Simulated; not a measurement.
# Magnetocrystalline anisotropy of GdCo5, part 2 of 2

Wanted: the anisotropy energy of GdCo5 on more than one mesh.

Plane-wave spin-polarised DFT; first run at LDA with U = 6 eV on Gd f; each input names its own settings.

So far: The starting structure; The magnetic state; Anisotropy on a 10×10×10 mesh.

**3. Anisotropy on a 10×10×10 mesh (continued)**

Level of this step: LDA with U = 6 eV on Gd f; plane-wave spin-polarised DFT, collinear, default PAW files, magnetocrystalline anisotropy from one run's states.

Force theorem, second variation; meV a cell from the first direction. Anisotropy, by row:

| x | y | z | energy (meV) | energy tetrahedra (meV) | beyond first order (meV) | spread (meV) | spread tetrahedra (meV) | on atom Gd1 (meV) | on atom Co2 (meV) | on atom Co3 (meV) | on atom Co4 (meV) | on atom Co5 (meV) |
| --- | --- | --- | --- | --- | --- | --- | --- | --- | --- | --- | --- | --- |
| 0 | 0 | 1 | 0 | 0 | 0.434 | 0 | 0 | 0 | 0 | 0 | 0 | 0 |
| 1 | 0 | 0 | 0.7272 | 0.1946 | 0.3105 | 0.16 | 0.9984 | 0.1749 | 0.06188 | 0.04668 | 0.04668 | 0.1962 |
| 0.866 | 0.5 | 0 | 0.7272 | 0.1166 | 0.3105 | 0.1602 | 1.031 | 0.1749 | 0.05683 | 0.05683 | 0.04158 | 0.1962 |
| 0.7071 | 0 | 0.7071 | 0.3642 | 0.03053 | 0.2489 | 0.08104 | 0.5211 | 0.08776 | 0.03091 | 0.0232 | 0.0232 | 0.09864 |

Energies count from the first direction. The columns «spread» are the scatter between sub-meshes. A cell here is the cell of the run, with 6 atoms. «Beyond first order» is the run's estimate of what its approximation leaves out. The last columns give the parts found on single atoms (the first five of 6), which need not add up to the whole.

The directions spread over 0.727 meV a cell, the easiest of those tried, (0.00, 0.00, 1.00), lying 0° from the conventional c axis. The largest of the run's measures of uncertainty (scatter between sub-meshes where computed, gap between the sums, terms beyond first order) is 1.03 meV.

**4. Anisotropy on a 6×6×6 mesh**

Differences of this size are sensitive to the sampling, so the pass is repeated on another mesh.

Contents of input.yaml:

```yaml
crystal:
  lattice:
    - [4.96, 0.0, 0.0]
    - [-2.48, 4.2954860028, 0.0]
    - [0.0, 0.0, 3.989]
  atoms:
    - { symbol: Gd, position: [0.0, 0.0, 0.0], spin: 7.2 }
    - { symbol: Co, position: [0.5, 0.0, 0.5], spin: -1.5 }
    - { symbol: Co, position: [0.5, 0.5, 0.5], spin: -1.5 }
    - { symbol: Co, position: [0.0, 0.5, 0.5], spin: -1.5 }
    - { symbol: Co, position: [0.3333333333, 0.6666666667, 0.0], spin: -1.5 }
    - { symbol: Co, position: [0.6666666667, 0.3333333333, 0.0], spin: -1.5 }
magnetization:
  spin_polarized: true
kpoints:
  mp_grid: { grid: [8, 8, 8] }
hamiltonian:
  xc: lda
  hubbard: { sites: [{ species: Gd, l: f, u_eff: 6.0 }] }
scf:
  occupations: { method: fermi_dirac, width: 0.15 }
  lower_state_search: "off"
output:
  eigenstates:
    nscf_kmesh: { grid: [6, 6, 6] }
    top_band: c156
    magnetocrystalline_anisotropy: {}
checkpoint:
  read: ground.run
```

Launch:

```console
dft run input.yaml --threads 4 --pin off --max-ram 8192MiB --backend cpu --events-out ev --progress --plain --runs-dir out
```

Numbers of over 12 decimals in the logs are rounded to 6 here.

Output:

```text
[...]
Crystal: 6 atoms, lattice volume = 84.988 Å³
Basis set: ecut = 420 eV, 1675 PW (Γ)
Bands: 72, of which v1, the nominal top of the filled ones, is band 52 counted from 1 (51 counted from 0)
Symmetry: 24 space group operations
[...]
k-points: 50 of 512
[...]
SCF iter   2: F=-34440.939362 eV  HF=-34440.939362 eV  |F-HF|=6.63e-8  |Δ(HF+E_count)|=   3.87e-9  Δρ=7.33e-6 (↑7.33e-6 ↓2.42e-6)  dr2=7.21e-8  dr2_m=4.89e-9  M=0.299 μB ∫|m|=15.142 μB  ethr=1.88e-11  ⟨swp⟩=7.0  Hψ=24482  notcnv=0
SCF 1 converged in 2 iterations: F = -34440.939362 eV  dr2 = 7.21e-8
[...]
Magnetocrystalline anisotropy: 0 of 28 k-points coupled
Magnetocrystalline anisotropy: 25 of 28 k-points coupled
Magnetocrystalline anisotropy: 28 of 28 k-points coupled
[...]
SCF converged after 2 iterations
Magnetization: 0.2991 μB (51.6496 up, 51.3504 down)
Absolute magnetization: 15.1421 μB (∫|ρ↑−ρ↓|, with the PAW one-centre terms)
[...]
Per-site moments (μB) at R_I (Å): [(7.162106, 1.181259), (-1.482198, 1.012783), (-1.482198, 1.012783), (-1.482198, 1.012783), (-1.476316, 1.012783), (-1.476316, 1.012783)]
Free energy (F): -34440.939362 eV
[...]
Internal energy: -34440.264388 eV  (E = F + TS)
E sigma→0 (E₀):  -34440.601875 eV
Entropy (-TS):   -0.674974 eV (-112.496 meV/atom)
Fermi energy:    16.133503 eV
[...]
--- Band table (eV; the first three rows and the last of 100) ---
  k-point 0 ↑: bands = [... 48 lower, 15.7703, 16.0579, 16.0579, 16.2688, 16.3626, 16.3626, 17.3498, 17.3498, ... 16 higher]
  k-point 1 ↑: bands = [... 48 lower, 15.9080, 16.0484, 16.0484, 16.2617, 16.3770, 16.3770, 17.0433, 17.0916, ... 16 higher]
  k-point 2 ↑: bands = [... 48 lower, 16.0329, 16.0329, 16.1816, 16.1816, 16.2446, 16.4172, 16.4172, 16.5117, ... 16 higher]
  k-point 49 ↓: bands = [... 48 lower, 15.1341, 15.3712, 15.5795, 16.2373, 16.3955, 17.1842, 17.7885, 19.6052, ... 16 higher]
Occupation matrices written to <dir>
```

It took 66 s on 4 threads of Arm Neoverse V1, shared host; peak memory 1.2 GiB; 4.2 min of CPU time.

This step gave:

```
free energy                     : -34440.9394 eV
magnetization                   : 0.2991 μB
symmetry operations             : 24
final state                     : ferrimagnetic
electrons in the Hubbard shells : 7.023 electrons
kernel scale                    : 1.008
Goldstone residual              : 0.004973
uniaxial constants K1, K2       : 0.7564, -0.002730 meV
K1, K2 by tetrahedra            : 0.7179, -0.04443 meV
```

Force theorem, second variation; meV a cell from the first direction. Anisotropy, by row:

| x | y | z | energy (meV) | energy tetrahedra (meV) | beyond first order (meV) | spread (meV) | spread tetrahedra (meV) | on atom Gd1 (meV) | on atom Co2 (meV) | on atom Co3 (meV) | on atom Co4 (meV) | on atom Co5 (meV) |
| --- | --- | --- | --- | --- | --- | --- | --- | --- | --- | --- | --- | --- |
| 0 | 0 | 1 | 0 | 0 | 0.4351 | 0 | 0 | 0 | 0 | 0 | 0 | 0 |
| 1 | 0 | 0 | 0.7537 | 0.6752 | 0.3107 | 0.2133 | 1.55 | 0.1709 | 0.06524 | 0.05351 | 0.05351 | 0.2025 |
| 0.866 | 0.5 | 0 | 0.7537 | 0.6717 | 0.3107 | 0.2133 | 1.554 | 0.1709 | 0.06134 | 0.06134 | 0.04958 | 0.2025 |
| 0.7071 | 0 | 0.7071 | 0.3775 | 0.3481 | 0.2491 | 0.1065 | 0.7984 | 0.08579 | 0.03258 | 0.02665 | 0.02665 | 0.1018 |

The directions spread over 0.754 meV a cell, the easiest of those tried, (0.00, 0.00, 1.00), lying 0° from the conventional c axis. The largest of the run's measures of uncertainty (scatter between sub-meshes where computed, gap between the sums, terms beyond first order) is 1.55 meV.

**5. The meshes together**

| mesh | range of energies (meV a cell) | easiest, from c (°) | time |
| --- | --- | --- | --- |
| 6×6×6 | 0.754 | 0 | 66 s |
| 10×10×10 | 0.727 | 0 | 2.8 min |

**6. What came out**

| Property | Result |
| --- | --- |
| spread of the directions' energies | 0.727 meV a cell |
| largest measure of uncertainty | 1.03 meV |

In words: The easy direction is not determined: the directions spread over 0.727 meV a cell, while its error estimate, its scatter between sub-meshes or the gap between its two sums reaches 1.03 meV. Between the last two meshes the direction of the smeared sum stays and the size goes from 0.754 to 0.727 meV.

What this leaves open: The dipole–dipole energy is not included. The cell is a database entry; whether it is the phase that this substance takes at low temperature was not checked, so the results belong to this structure alone. The 4f shell is half filled, so it carries no orbital moment to first order.

[Logs and program files are shortened in this print: banners, set-up blocks, solver, clock and traceback lines can be left out without a mark of their own.]

[Logs are printed without paths, hosts, clocks, repeated set-up lines and the standing remarks that a program may print on its own settings, such as how far it seeks lower states.]

[Hosts, paths, dates, database ids (printed as entryN), source tags and the programs' standing remarks are cut or masked in the printed files.]

[Where a cell is said to come from a database of computed structures, the database is the Materials Project.]
